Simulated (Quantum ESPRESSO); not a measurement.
# FeAgO2: spin-resolved density of states, part 2 of 2

Wanted: the exchange-split electronic structure of FeAgO2.

Quantum ESPRESSO 7.5; LDA with U = 4.5 eV on Fe d (ortho-atomic projectors); plane waves with GBRV 1.5 LDA potentials, no spin-orbit coupling.

So far: The structure; The magnetic state.

The database entry behind the starting cell has ideal inner coordinates that were not refined, so it need not match the best structure at ambient conditions.

### 3. Post-processing

Level of this step: LDA with U = 4.5 eV on Fe d (ortho-atomic projectors); plane waves with GBRV 1.5 LDA potentials, no spin-orbit coupling, projections on orthogonalised atomic orbitals (Quantum ESPRESSO).

File projwfc.in:

```
&PROJWFC
  prefix = 'pwscf'
  outdir = './tmp'
  filpdos = 'pdos'
  ngauss = 0
  degauss = 0.01
  DeltaE = 0.05
  Emin = 2.76
  Emax = 16.76
/
```

The run is started by

```sh
$ OMP_NUM_THREADS=1 mpirun -n 4 projwfc.x -nk 4 -in projwfc.in > projwfc.out
```

Log:

```text
[banner, memory and clock lines left out]
Program PROJWFC v.7.5 starts

     [... lines left out ...]
     IMPORTANT: XC functional enforced from input :
     Exchange-correlation= PZ
                           (   1   1   0   0   0   0   0)
     Any further DFT definition will be discarded
     Please, verify this is what you really want

     G-vector sticks info

     Check: negative core charge=   -0.000025

     Gaussian broadening (read from input): ngauss,degauss=   0    0.010000

     Calling projwave ....

  Problem Sizes
  natomwfc =           68
  nbnd     =           64
  nkstot   =           40
  npwx     =         2873
  nkb      =          124

     Atomic states used for projection
     (read from pseudopotential files):

     state #   1: atom   1 (Fe1), wfc  1 (l=0 m= 1)
     state #   2: atom   1 (Fe1), wfc  2 (l=1 m= 1)
     state #   3: atom   1 (Fe1), wfc  2 (l=1 m= 2)
     state #   4: atom   1 (Fe1), wfc  2 (l=1 m= 3)
     state #   5: atom   1 (Fe1), wfc  3 (l=2 m= 1)
     state #   6: atom   1 (Fe1), wfc  3 (l=2 m= 2)
     state #   7: atom   1 (Fe1), wfc  3 (l=2 m= 3)
     state #   8: atom   1 (Fe1), wfc  3 (l=2 m= 4)
     state #   9: atom   1 (Fe1), wfc  3 (l=2 m= 5)
     state #  10: atom   1 (Fe1), wfc  4 (l=0 m= 1)
     state #  11: atom   1 (Fe1), wfc  5 (l=1 m= 1)
     state #  12: atom   1 (Fe1), wfc  5 (l=1 m= 2)
     state #  13: atom   1 (Fe1), wfc  5 (l=1 m= 3)
     state #  14: atom   2 (Fe2), wfc  1 (l=0 m= 1)
     state #  15: atom   2 (Fe2), wfc  2 (l=1 m= 1)
     state #  16: atom   2 (Fe2), wfc  2 (l=1 m= 2)
     state #  17: atom   2 (Fe2), wfc  2 (l=1 m= 3)
     state #  18: atom   2 (Fe2), wfc  3 (l=2 m= 1)
     state #  19: atom   2 (Fe2), wfc  3 (l=2 m= 2)
     state #  20: atom   2 (Fe2), wfc  3 (l=2 m= 3)
     state #  21: atom   2 (Fe2), wfc  3 (l=2 m= 4)
     state #  22: atom   2 (Fe2), wfc  3 (l=2 m= 5)
     state #  23: atom   2 (Fe2), wfc  4 (l=0 m= 1)
     state #  24: atom   2 (Fe2), wfc  5 (l=1 m= 1)
     state #  25: atom   2 (Fe2), wfc  5 (l=1 m= 2)
     state #  26: atom   2 (Fe2), wfc  5 (l=1 m= 3)
     state #  27: atom   3 (Ag ), wfc  1 (l=0 m= 1)
     state #  28: atom   3 (Ag ), wfc  2 (l=1 m= 1)
     state #  29: atom   3 (Ag ), wfc  2 (l=1 m= 2)
     state #  30: atom   3 (Ag ), wfc  2 (l=1 m= 3)
     state #  31: atom   3 (Ag ), wfc  3 (l=2 m= 1)
     state #  32: atom   3 (Ag ), wfc  3 (l=2 m= 2)
     state #  33: atom   3 (Ag ), wfc  3 (l=2 m= 3)
     state #  34: atom   3 (Ag ), wfc  3 (l=2 m= 4)
     state #  35: atom   3 (Ag ), wfc  3 (l=2 m= 5)
     state #  36: atom   3 (Ag ), wfc  4 (l=0 m= 1)
     state #  37: atom   3 (Ag ), wfc  5 (l=1 m= 1)
     state #  38: atom   3 (Ag ), wfc  5 (l=1 m= 2)
     state #  39: atom   3 (Ag ), wfc  5 (l=1 m= 3)
     state #  40: atom   4 (Ag ), wfc  1 (l=0 m= 1)
     state #  41: atom   4 (Ag ), wfc  2 (l=1 m= 1)
     state #  42: atom   4 (Ag ), wfc  2 (l=1 m= 2)
     state #  43: atom   4 (Ag ), wfc  2 (l=1 m= 3)
     state #  44: atom   4 (Ag ), wfc  3 (l=2 m= 1)
     state #  45: atom   4 (Ag ), wfc  3 (l=2 m= 2)
     state #  46: atom   4 (Ag ), wfc  3 (l=2 m= 3)
     state #  47: atom   4 (Ag ), wfc  3 (l=2 m= 4)
     state #  48: atom   4 (Ag ), wfc  3 (l=2 m= 5)
     state #  49: atom   4 (Ag ), wfc  4 (l=0 m= 1)
     state #  50: atom   4 (Ag ), wfc  5 (l=1 m= 1)
     state #  51: atom   4 (Ag ), wfc  5 (l=1 m= 2)
     state #  52: atom   4 (Ag ), wfc  5 (l=1 m= 3)
     state #  53: atom   5 (O  ), wfc  1 (l=0 m= 1)
     state #  54: atom   5 (O  ), wfc  2 (l=1 m= 1)
     state #  55: atom   5 (O  ), wfc  2 (l=1 m= 2)
     state #  56: atom   5 (O  ), wfc  2 (l=1 m= 3)
     state #  57: atom   6 (O  ), wfc  1 (l=0 m= 1)
     state #  58: atom   6 (O  ), wfc  2 (l=1 m= 1)
     state #  59: atom   6 (O  ), wfc  2 (l=1 m= 2)
     state #  60: atom   6 (O  ), wfc  2 (l=1 m= 3)
     state #  61: atom   7 (O  ), wfc  1 (l=0 m= 1)
     state #  62: atom   7 (O  ), wfc  2 (l=1 m= 1)
     state #  63: atom   7 (O  ), wfc  2 (l=1 m= 2)
     state #  64: atom   7 (O  ), wfc  2 (l=1 m= 3)
     state #  65: atom   8 (O  ), wfc  1 (l=0 m= 1)
     state #  66: atom   8 (O  ), wfc  2 (l=1 m= 1)
     state #  67: atom   8 (O  ), wfc  2 (l=1 m= 2)
     state #  68: atom   8 (O  ), wfc  2 (l=1 m= 3)

 [... projections of the bands left out ...]

Lowdin Charges:

     Atom #   1: total charge =  15.2232, s =  2.4293, p =  7.0815, d =  5.7124,
                 spin up      =   9.7534, s =  1.2263,
                 spin up      =   9.7534, p =  3.5493, pz=  1.1721, px=  1.1886, py=  1.1886,
                 spin up      =   9.7534, d =  4.9778, dz2=  0.9957, dxz=  0.9964, dyz=  0.9964, dx2-y2=  0.9946, dxy=  0.9946,
                 spin down    =   5.4698, s =  1.2031,
                 spin down    =   5.4698, p =  3.5322, pz=  1.1638, px=  1.1842, py=  1.1842,
                 spin down    =   5.4698, d =  0.7346, dz2=  0.0553, dxz=  0.1902, dyz=  0.1902, dx2-y2=  0.1494, dxy=  0.1494,
                 polarization =   4.2835, s =  0.0232, p =  0.0171, d =  4.2432,
     Atom #   2: total charge =  15.2232, s =  2.4293, p =  7.0815, d =  5.7124,
                 spin up      =   5.4699, s =  1.2031,
                 spin up      =   5.4699, p =  3.5322, pz=  1.1638, px=  1.1842, py=  1.1842,
                 spin up      =   5.4699, d =  0.7346, dz2=  0.0553, dxz=  0.1903, dyz=  0.1903, dx2-y2=  0.1494, dxy=  0.1494,
                 spin down    =   9.7534, s =  1.2262,
                 spin down    =   9.7534, p =  3.5493, pz=  1.1721, px=  1.1886, py=  1.1886,
                 spin down    =   9.7534, d =  4.9778, dz2=  0.9957, dxz=  0.9964, dyz=  0.9964, dx2-y2=  0.9946, dxy=  0.9946,
                 polarization =  -4.2835, s = -0.0232, p = -0.0171, d = -4.2432,
     Atom #   3: total charge =  18.9122, s =  2.4621, p =  6.8141, d =  9.6360,
                 spin up      =   9.4561, s =  1.2311,
                 spin up      =   9.4561, p =  3.4071, pz=  1.1509, px=  1.1281, py=  1.1281,
                 spin up      =   9.4561, d =  4.8180, dz2=  0.8745, dxz=  0.9926, dyz=  0.9926, dx2-y2=  0.9792, dxy=  0.9792,
                 spin down    =   9.4561, s =  1.2310,
                 spin down    =   9.4561, p =  3.4071, pz=  1.1509, px=  1.1281, py=  1.1281,
                 spin down    =   9.4561, d =  4.8180, dz2=  0.8745, dxz=  0.9926, dyz=  0.9926, dx2-y2=  0.9792, dxy=  0.9792,
                 polarization =   0.0000, s =  0.0000, p =  0.0000, d =  0.0000,
     Atom #   4: total charge =  18.9122, s =  2.4621, p =  6.8141, d =  9.6360,
                 spin up      =   9.4561, s =  1.2311,
                 spin up      =   9.4561, p =  3.4071, pz=  1.1509, px=  1.1281, py=  1.1281,
                 spin up      =   9.4561, d =  4.8180, dz2=  0.8745, dxz=  0.9926, dyz=  0.9926, dx2-y2=  0.9792, dxy=  0.9792,
                 spin down    =   9.4561, s =  1.2310,
                 spin down    =   9.4561, p =  3.4071, pz=  1.1509, px=  1.1281, py=  1.1281,
                 spin down    =   9.4561, d =  4.8180, dz2=  0.8745, dxz=  0.9926, dyz=  0.9926, dx2-y2=  0.9792, dxy=  0.9792,
                 polarization =   0.0000, s =  0.0000, p =  0.0000, d =  0.0000,
     Atom #   5: total charge =   6.4035, s =  1.6259, p =  4.7776, d =  0.0000,
                 spin up      =   3.3590, s =  0.8263,
                 spin up      =   3.3590, p =  2.5327, pz=  0.7974, px=  0.8677, py=  0.8677,
                 spin up      =   3.3590, d =  0.0000, dz2=  0.0000, dxz=  0.0000, dyz=  0.0000, dx2-y2=  0.0000, dxy=  0.0000,
                 spin down    =   3.0445, s =  0.7996,
                 spin down    =   3.0445, p =  2.2449, pz=  0.7305, px=  0.7572, py=  0.7572,
                 spin down    =   3.0445, d =  0.0000, dz2=  0.0000, dxz=  0.0000, dyz=  0.0000, dx2-y2=  0.0000, dxy=  0.0000,
                 polarization =   0.3145, s =  0.0266, p =  0.2879, d =  0.0000,
     Atom #   6: total charge =   6.4035, s =  1.6259, p =  4.7776, d =  0.0000,
                 spin up      =   3.0445, s =  0.7996,
                 spin up      =   3.0445, p =  2.2449, pz=  0.7305, px=  0.7572, py=  0.7572,
                 spin up      =   3.0445, d =  0.0000, dz2=  0.0000, dxz=  0.0000, dyz=  0.0000, dx2-y2=  0.0000, dxy=  0.0000,
                 spin down    =   3.3590, s =  0.8263,
                 spin down    =   3.3590, p =  2.5328, pz=  0.7974, px=  0.8677, py=  0.8677,
                 spin down    =   3.3590, d =  0.0000, dz2=  0.0000, dxz=  0.0000, dyz=  0.0000, dx2-y2=  0.0000, dxy=  0.0000,
                 polarization =  -0.3145, s = -0.0266, p = -0.2879, d =  0.0000,
     Atom #   7: total charge =   6.4035, s =  1.6259, p =  4.7776, d =  0.0000,
                 spin up      =   3.0445, s =  0.7996,
                 spin up      =   3.0445, p =  2.2449, pz=  0.7305, px=  0.7572, py=  0.7572,
                 spin up      =   3.0445, d =  0.0000, dz2=  0.0000, dxz=  0.0000, dyz=  0.0000, dx2-y2=  0.0000, dxy=  0.0000,
                 spin down    =   3.3590, s =  0.8263,
                 spin down    =   3.3590, p =  2.5328, pz=  0.7974, px=  0.8677, py=  0.8677,
                 spin down    =   3.3590, d =  0.0000, dz2=  0.0000, dxz=  0.0000, dyz=  0.0000, dx2-y2=  0.0000, dxy=  0.0000,
                 polarization =  -0.3145, s = -0.0266, p = -0.2879, d =  0.0000,
     Atom #   8: total charge =   6.4035, s =  1.6259, p =  4.7776, d =  0.0000,
                 spin up      =   3.3590, s =  0.8263,
                 spin up      =   3.3590, p =  2.5327, pz=  0.7974, px=  0.8677, py=  0.8677,
                 spin up      =   3.3590, d =  0.0000, dz2=  0.0000, dxz=  0.0000, dyz=  0.0000, dx2-y2=  0.0000, dxy=  0.0000,
                 spin down    =   3.0445, s =  0.7996,
                 spin down    =   3.0445, p =  2.2449, pz=  0.7305, px=  0.7572, py=  0.7572,
                 spin down    =   3.0445, d =  0.0000, dz2=  0.0000, dxz=  0.0000, dyz=  0.0000, dx2-y2=  0.0000, dxy=  0.0000,
                 polarization =   0.3145, s =  0.0266, p =  0.2879, d =  0.0000,
     Spilling Parameter:   0.0012
```

Run time: 2.7 s. Hardware: 4 MPI ranks of Intel Xeon Platinum 8375C at 2.90GHz (Ice Lake), shared host; peak memory 0.33 GiB.

The density of states has structure finer than the step of the table below, so its rows give means over 0.5 eV, whole bins alone (the curve runs from -9.00 to 5.05 eV). Peaks (eV: height): up -4.60: 7.66, -4.00: 5.62, -3.30: 6.22, 1.35: 5.57; down -4.60: 7.66, -4.00: 5.62, -3.30: 6.22, 1.35: 5.57; Fe1 d up -8.40: 3.15, -7.55: 3.47; Fe1 d down 1.35: 4.7, 2.05: 1.58; Fe2 d up 1.35: 4.7, 2.05: 1.58.

Gaussian broadening of 0.136 eV on the SCF mesh. Density of states against energy, zero at the Fermi level; means over each step; 7 of 10 lines; values in states/eV/cell:

```
energy (eV)      up    down  Fe1 d up  Fe1 d down  Fe2 d up  Fe2 d down  Ag3 p up
       -8.5    3.10    3.10      2.31      2.7e-4    2.7e-4        2.31   0.00959
       -8.0    2.17    2.17      1.63      8.9e-4    8.9e-4        1.63   0.00903
       -7.5    2.92    2.92      2.50     0.00101   0.00101        2.50   0.00418
       -7.0   0.754   0.754     0.349      0.0163    0.0163       0.349   0.00293
       -6.5    2.31    2.31     0.244      0.0719    0.0719       0.244    0.0146
       -6.0    2.47    2.47     0.240      0.0810    0.0810       0.240    0.0195
       -5.5    2.65    2.65     0.252      0.0857    0.0857       0.252    0.0368
       -5.0    4.38    4.38     0.207       0.149     0.149       0.207    0.0903
       -4.5    6.51    6.51     0.210       0.286     0.286       0.210     0.110
       -4.0    4.75    4.75     0.100       0.121     0.121       0.100    0.0624
       -3.5    5.04    5.04     0.111       0.180     0.180       0.111    0.0537
       -3.0    4.97    4.97    0.0855       0.154     0.154      0.0855    0.0413
       -2.5    3.93    3.93     0.109       0.112     0.112       0.109    0.0358
       -2.0    2.43    2.43     0.141      0.0625    0.0625       0.141    0.0442
       -1.5    1.63    1.63     0.137      0.0269    0.0269       0.137    0.0307
       -1.0    2.26    2.26     0.193      0.0532    0.0532       0.193    0.0208
       -0.5   0.271   0.271    0.0112     0.00912   0.00912      0.0112   0.00174
        0.0  3.5e-5  3.5e-5         0           0         0           0         0
        0.5   0.517   0.518    2.3e-4       0.438     0.438      2.3e-4   0.00644
        1.0    2.95    2.95   0.00208        2.46      2.46     0.00208    0.0397
        1.5    3.50    3.50   0.00325        2.77      2.77     0.00324    0.0798
        2.0    2.06    2.06   0.00222        1.10      1.10     0.00222     0.109
        2.5    2.14    2.14   0.00210       0.994     0.994     0.00210     0.176
        3.0    1.95    1.95   0.00401       0.488     0.488     0.00401     0.295
        3.5   0.519   0.518   0.00134      0.0725    0.0725     0.00134     0.120
        4.0  0.0751  0.0751    6.6e-5     0.00106   0.00106      6.6e-5    0.0302
        4.5   0.418   0.418    3.9e-4     0.00534   0.00534      3.9e-4     0.155
```

### 4. What came out

```yaml
state: antiferromagnetic
largest_moment_in_a_sphere: 3.96 μB
```

**Reading.** The most distinct maxima of the density of states (up) lie at -8.40, -4.60, -4.00, -3.30 and 1.35 eV, the highest at -4.60 eV. These are Kohn–Sham states without spin–orbit coupling, on the mesh of the self-consistent run. The moments are opposed on like sites, so the totals of the two spins are equal and the projections on single atoms show the splitting.

[Logs and program files are shortened in this print: banners, set-up blocks, solver, clock and traceback lines can be left out without a mark of their own.]

[Logs are printed without paths, hosts, clocks, repeated set-up lines and the standing remarks that a program may print on its own settings, such as how far it seeks lower states.]

[Hosts, paths, dates, database ids (printed as entryN), source tags and the programs' standing remarks are cut or masked in the printed files.]

[Where a cell is said to come from a database of computed structures, the database is the Materials Project.]
